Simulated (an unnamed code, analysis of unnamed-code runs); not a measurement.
# Can an added hole hop between F atoms in LiF (Fm-3m)?, part 2 of 2

Question: does an added hole stay on the F atom where it is started in LiF (Fm-3m), and if so, how high is the barrier for a hop to another F site nearby? Model: a cell of 128 host atoms.

unnamed code; plane-wave PAW DFT, PBEsol+U; relaxation of all atoms of a supercell at fixed charge in a uniform background; PAW set soft_1.

So far. Step 3 (The hole on the first site): The largest changes of the moments are 0.83 μB on F52, 0.04 μB on F58 and 0.04 μB on F46. The largest part sits on the chosen site. Step 4 (The hole on the second site): The largest changes of the moments are 0.83 μB on F22, 0.04 μB on F16 and 0.04 μB on F28. The largest part sits on the chosen site.

### 5. Points on the line between the two structures

All atoms move on the straight line between the two relaxed structures, 2.68 amu^1/2 Å long in mass-weighted terms. Each point starts from the state of the point before, once from either end, so that both localised states can be followed; the midpoint is also started with the carrier shared.

File A.x0500/input.yaml:

```yaml
crystal:
  lattice:
    - [0.0, 8.0131754, 8.0131754]
    - [8.0131754, 0.0, 8.0131754]
    - [8.0131754, 8.0131754, 0.0]
  atoms:
    - { symbol: Li, position: [-0.00131, 0.000471, -0.000173] }
    - { symbol: F, position: [0.125502, 0.124036, 0.12494] }
[... 19 atom lines left out ...]
    - { symbol: F, position: [0.125841, 0.625615, 0.623136] }
[... 5 atom lines left out ...]
    - { symbol: F, position: [0.125782, 0.866191, 0.382548] }
[... 17 atom lines left out ...]
    - { symbol: F, position: [0.373732, 0.384308, 0.617526] }
[... 5 atom lines left out ...]
    - { symbol: F, position: [0.373627, 0.624856, 0.37702], spin: 1.0 }
    - { symbol: Li, position: [0.246994, 0.488261, 0.499479] }
[... 7 atom lines left out ...]
    - { symbol: Li, position: [0.252609, 0.762256, 0.500503] }
[... 66 atom lines left out ...]
    - { symbol: F, position: [0.873954, 0.876026, 0.875871] }
total_charge: 1
basis:
  ecutwfc: 420
  xc_grid: 2
hamiltonian:
  xc: pbesol
  hubbard:
    sites: [{ species: F, l: p, u_eff: 6.0 }]
    projectors: ortho-atomic
  pseudopotentials: { kind: paw, paw: { folder: soft_1 }, xc_functional: pbe }
kpoints:
  mp_grid: { grid: [1, 1, 1] }
magnetization:
  spin_polarized: true
  initial_magnetization: 1
  spin_locking: { lock_magnetization: hard }
scf:
  occupations: { method: fermi_dirac, width: 0.01 }
  max_iter: 120
  lower_state_search: "off"
output:
  forces: true
  eigenvalues: true
  eigenstates: { localisation: true }
  write_density: true
  write_potential: true
  volumetric_format: npy
checkpoint:
  read: "../A.x0375.run"
  write: "../A.x0500.run"
  compress: false
  write_wavefunctions: true
  write_every: 100000
```

On the command line:

```console
$ dft run input.yaml --threads 8 --pin off --max-ram 17899MiB --backend cpu --events-out ev --progress --plain --runs-dir out
```

Elapsed: 57 s, on 8 threads of Arm Neoverse V1, shared host; peak memory 2.7 GiB.

From eigenstates.tsv, first k-point; energies on the run's zero. The participation number counts the atoms that a state is spread over, of 128; bands count from 0.

| spin | band | energy (eV) | occupation | participation | largest share on | share |
| --- | --- | --- | --- | --- | --- | --- |
| down | 313 | -1.499 | 1.00 | 31.6 | F100 | 0.06 |
| down | 314 | -1.494 | 1.00 | 32.4 | F94 | 0.05 |
| down | 315 | -1.410 | 1.00 | 54.7 | F36 | 0.03 |
| down | 316 | -1.400 | 1.00 | 55.2 | F66 | 0.03 |
| down | 317 | -1.395 | 1.00 | 50.3 | F36 | 0.04 |
| down | 318 | -1.263 | 1.00 | 7.1 | F52 | 0.25 |
| down | 319 | -0.857 | 0.00 | 3.4 | F22 | 0.39 |
| down | 320 | 10.192 | 0.00 | 119.0 | F22 | 0.02 |
| down | 321 | 11.194 | 0.00 | 62.5 | F22 | 0.05 |
| down | 322 | 11.280 | 0.00 | 86.5 | F52 | 0.02 |
| down | 323 | 11.284 | 0.00 | 62.7 | F2 | 0.04 |
| up | 314 | -1.511 | 1.00 | 37.0 | F94 | 0.06 |
| up | 315 | -1.505 | 1.00 | 33.5 | F70 | 0.06 |
| up | 316 | -1.502 | 1.00 | 32.4 | F108 | 0.07 |
| up | 317 | -1.412 | 1.00 | 52.5 | F36 | 0.03 |
| up | 318 | -1.402 | 1.00 | 53.1 | F68 | 0.03 |
| up | 319 | -1.397 | 1.00 | 49.0 | F36 | 0.04 |
| up | 320 | 10.182 | 0.00 | 117.0 | F22 | 0.02 |
| up | 321 | 11.166 | 0.00 | 59.1 | F22 | 0.05 |
| up | 322 | 11.253 | 0.00 | 82.1 | F52 | 0.03 |
| up | 323 | 11.282 | 0.00 | 62.4 | F2 | 0.04 |
| up | 324 | 11.301 | 0.00 | 65.6 | F120 | 0.04 |

Under PBEsol+U (6 eV) at the zone centre alone, the highest filled state is spin down, spread over 7 of 128 atoms, and the lowest empty one, 0.41 eV above it, is spin down, spread over 3 of 128 atoms.

The largest moments in the atoms' spheres: F22 0.39, F52 0.39, F120 0.02, F82 0.02, F16 0.02, F58 0.02 μB.

Spin density in the ac plane at fractional y = 0.625, through the centre, with atoms of F within 0.45 Å of it.

Ten even steps from '0' (-0.05 × 1e-1 e/Å³) to '9' (7.84 × 1e-1 e/Å³), each cell a mean:
```
00000000000000000000000000000000
00000000000000000000000000000000
00000000000000000000000000000000
00000000000000000000000000000000
00000000000000000000000000000000
00000000000000000000000000000000
00000000000000000000000000000000
00351000000000000000000000000000
00296100000000000000000000000000
00009810000000000000000000000000
00001210000000000000000000000000
00000000000000000000000000000000
00000000000000000000000000000000
00000000003610000000000000000000
00000000002961000000000000000000
00000000000198100000000000000000
00000000000001100000000000000000
00000000000000000000000000000000
00000000000000000000000000000000
00000000000000000000000000000000
00000000000000000000000000000000
00000000000000000000000000000000
00000000000000000000000000000000
00000000000000000000000000000000
```
Columns run along a (11.3 Å), rows up along c (11.3 Å). Atoms in or near the plane, at fractional coordinates: F at (0.12, 0.12), F at (0.12, 0.38), F at (0.13, 0.62), F at (0.13, 0.87), F at (0.37, 0.13), F at (0.37, 0.38), F at (0.37, 0.62), F at (0.37, 0.88), F at (0.62, 0.13), F at (0.62, 0.37), F at (0.62, 0.63), F at (0.62, 0.88), F at (0.88, 0.12), F at (0.87, 0.37) and more.

Electrostatic potential energy in the ac plane at fractional y = 0.625, through the centre, with atoms of F within 0.45 Å of it. With pseudopotentials it is smooth inside the atoms' cores, unlike the true potential.

Values in eV, 13 rows by 16 columns, each cell a mean:
```
  7  -2   4   7   7  -3   3   7   7  -3   3   7   7  -2   3   7
  7 -21 -30   4   7 -22 -31   4   7 -22 -30   4   7 -21 -31   3
  7   5  -5   5   7   5  -4   5   7   6  -4   5   7   5  -5   5
  6   3   6   7   7   5   7   7   7   4   7   7   7   4   7   7
  6 -25 -24   5   7 -24 -23   6   7 -24 -23   6   7 -24 -23   5
  7   0 -18   1   7   1 -16   4   7   1 -14   4   7   2 -14   3
  7   7   7   7   6   6   7   7   7   7   7   7   7   7   7   7
  6 -21 -14   6   6 -24 -15   7   7 -21 -13   7   6 -20 -13   7
  7  -5 -24   2   7  -7 -27   2   7  -6 -25   3   7  -6 -25   2
  7   7   7   7   7   7   6   6   7   7   7   7   7   7   7   7
  7 -11  -3   7   7 -13  -4   7   7 -13  -4   7   7 -11  -3   7
  7 -14 -31   2   7 -14 -31   3   7 -15 -31   3   7 -14 -31   2
  7   7   4   7   7   7   4   7   7   7   4   7   7   7   3   7
```
Columns run along a (11.3 Å; values clipped at the 3rd and 97th percentile), rows up along c (11.3 Å). Atoms in or near the plane, at fractional coordinates: F at (0.12, 0.12), F at (0.12, 0.38), F at (0.13, 0.62), F at (0.13, 0.87), F at (0.37, 0.13), F at (0.37, 0.38), F at (0.37, 0.62), F at (0.37, 0.88), F at (0.62, 0.13), F at (0.62, 0.37), F at (0.62, 0.63), F at (0.62, 0.88), F at (0.88, 0.12), F at (0.87, 0.37) and more.

Valence density in the ac plane at fractional y = 0.625, through the centre, with atoms of F within 0.45 Å of it. It is the smooth field of the valence electrons, not physical close to the nuclei.

Ten even steps from '_' (0 e/Å³) to '@' (10 e/Å³), each cell a mean:
```
________________________________________________________________
____..::..__________..--::__________..--::__________..::..______
____::%%@@--________::%%@@--________::%%@@--________::%%@@--____
______--##++..________--##++..________--##==..________--##++..__
________....____________....______________..____________....____
________________________________________________________________
________________________________________________________________
____..::..__________..::..__________..::..__________..--..______
____::##@@--________::%%@@--________::%%@@--________::%%@@--____
______--##==..________--##++..________--##++..________--##++..__
________....____________....____________....____________....____
________________________________________________________________
________________________________________________________________
____..--::__________..--::__________..--..__________..--..______
____::%%@@--________::%%@@--________::%%@@--________::%%@@--____
______--##==..________--**==..________--##++..________--##++..__
__________..______________________________..______________..____
________________________________________________________________
________________________________________________________________
____..--::__________..--::__________..--::__________..--..______
____::%%@@--________::%%@@--________::%%@@--________::%%@@--____
______--##==..________--**==..________--**==..________--##++..__
__________..______________..______________..____________....____
________________________________________________________________
```
Columns run along a (11.3 Å), rows up along c (11.3 Å). Atoms in or near the plane, at fractional coordinates: F at (0.12, 0.12), F at (0.12, 0.38), F at (0.13, 0.62), F at (0.13, 0.87), F at (0.37, 0.13), F at (0.37, 0.38), F at (0.37, 0.62), F at (0.37, 0.88), F at (0.62, 0.13), F at (0.62, 0.37), F at (0.62, 0.63), F at (0.62, 0.88), F at (0.88, 0.12), F at (0.87, 0.37) and more.

Free energies from the first end:

| started from | fraction | energy (eV) | moment change on F52 (μB) | on F22 (μB) |
| --- | --- | --- | --- | --- |
| first site | 0 | 0.000 | 0.83 | 0.01 |
| first site | 0.125 | 0.037 | 0.80 | 0.01 |
| first site | 0.25 | 0.136 | 0.73 | 0.06 |
| first site | 0.375 | 0.238 | 0.58 | 0.20 |
| first site | 0.5 | 0.277 | 0.39 | 0.39 |
| first site | 0.625 | 0.237 | 0.20 | 0.59 |
| second site | 0.875 | 0.036 | 0.01 | 0.80 |
| second site | 0.75 | 0.134 | 0.06 | 0.74 |
| second site | 0.625 | 0.237 | 0.20 | 0.59 |
| second site | 0.5 | 0.277 | 0.39 | 0.39 |
| second site | 0.375 | 0.238 | 0.58 | 0.20 |
| shared | 0.5 | 0.277 | 0.39 | 0.39 |
| second site | 1 | 0.000 | 0.01 | 0.83 |

### 6. Summary of results

| Quantity | Value |
| --- | --- |
| barrier forward | 0.28 eV |
| barrier backward | 0.28 eV |
| distance of the two sites without the carrier | 2.83 Å |
| carrier at the midpoint | shared |

In words: On this line the hole must cross 0.28 eV to hop 2.83 Å; both ends have the same energy within 0.005 eV. At the midpoint the lowest state found shares the carrier between both sites, and no finished start kept it on one. That fits an adiabatic hop but does not prove it, since self-interaction left by this U favours sharing too. With an assumed attempt frequency of 1e13 per second the rate at 300 K would be 2e+08 per second for this barrier, if every crossing succeeded. A straight line need not be the lowest path, so the true barrier at this U can be lower, or higher if the ends can still break their symmetry. No run compares the localised hole with one spread in the band, so its binding is unknown and the barrier may exceed it. Holes in halides commonly bind two halogen atoms into a pair. A U on single atoms favours the one-atom state followed here, and no pair was tried, so these numbers may not belong to the actual polaron. The program's search for lower electronic states was switched off in all runs, so that each state is followed; none is shown to be the lowest at its structure. No image-charge correction is applied; it nearly cancels along the line while the charge stays localised. Keep in mind: sampling at the zone centre alone can move energies of charged and open-shell states by tenths of an eV or more in cells of this size; gap and trapping depend on the U chosen (F p 6.0 eV).

[Logs are printed without paths, hosts, clocks, repeated set-up lines and the standing remarks that a program may print on its own settings, such as how far it seeks lower states.]

[Hosts, paths, dates, database ids (printed as entryN), source tags and the programs' standing remarks are cut or masked in the printed files.]
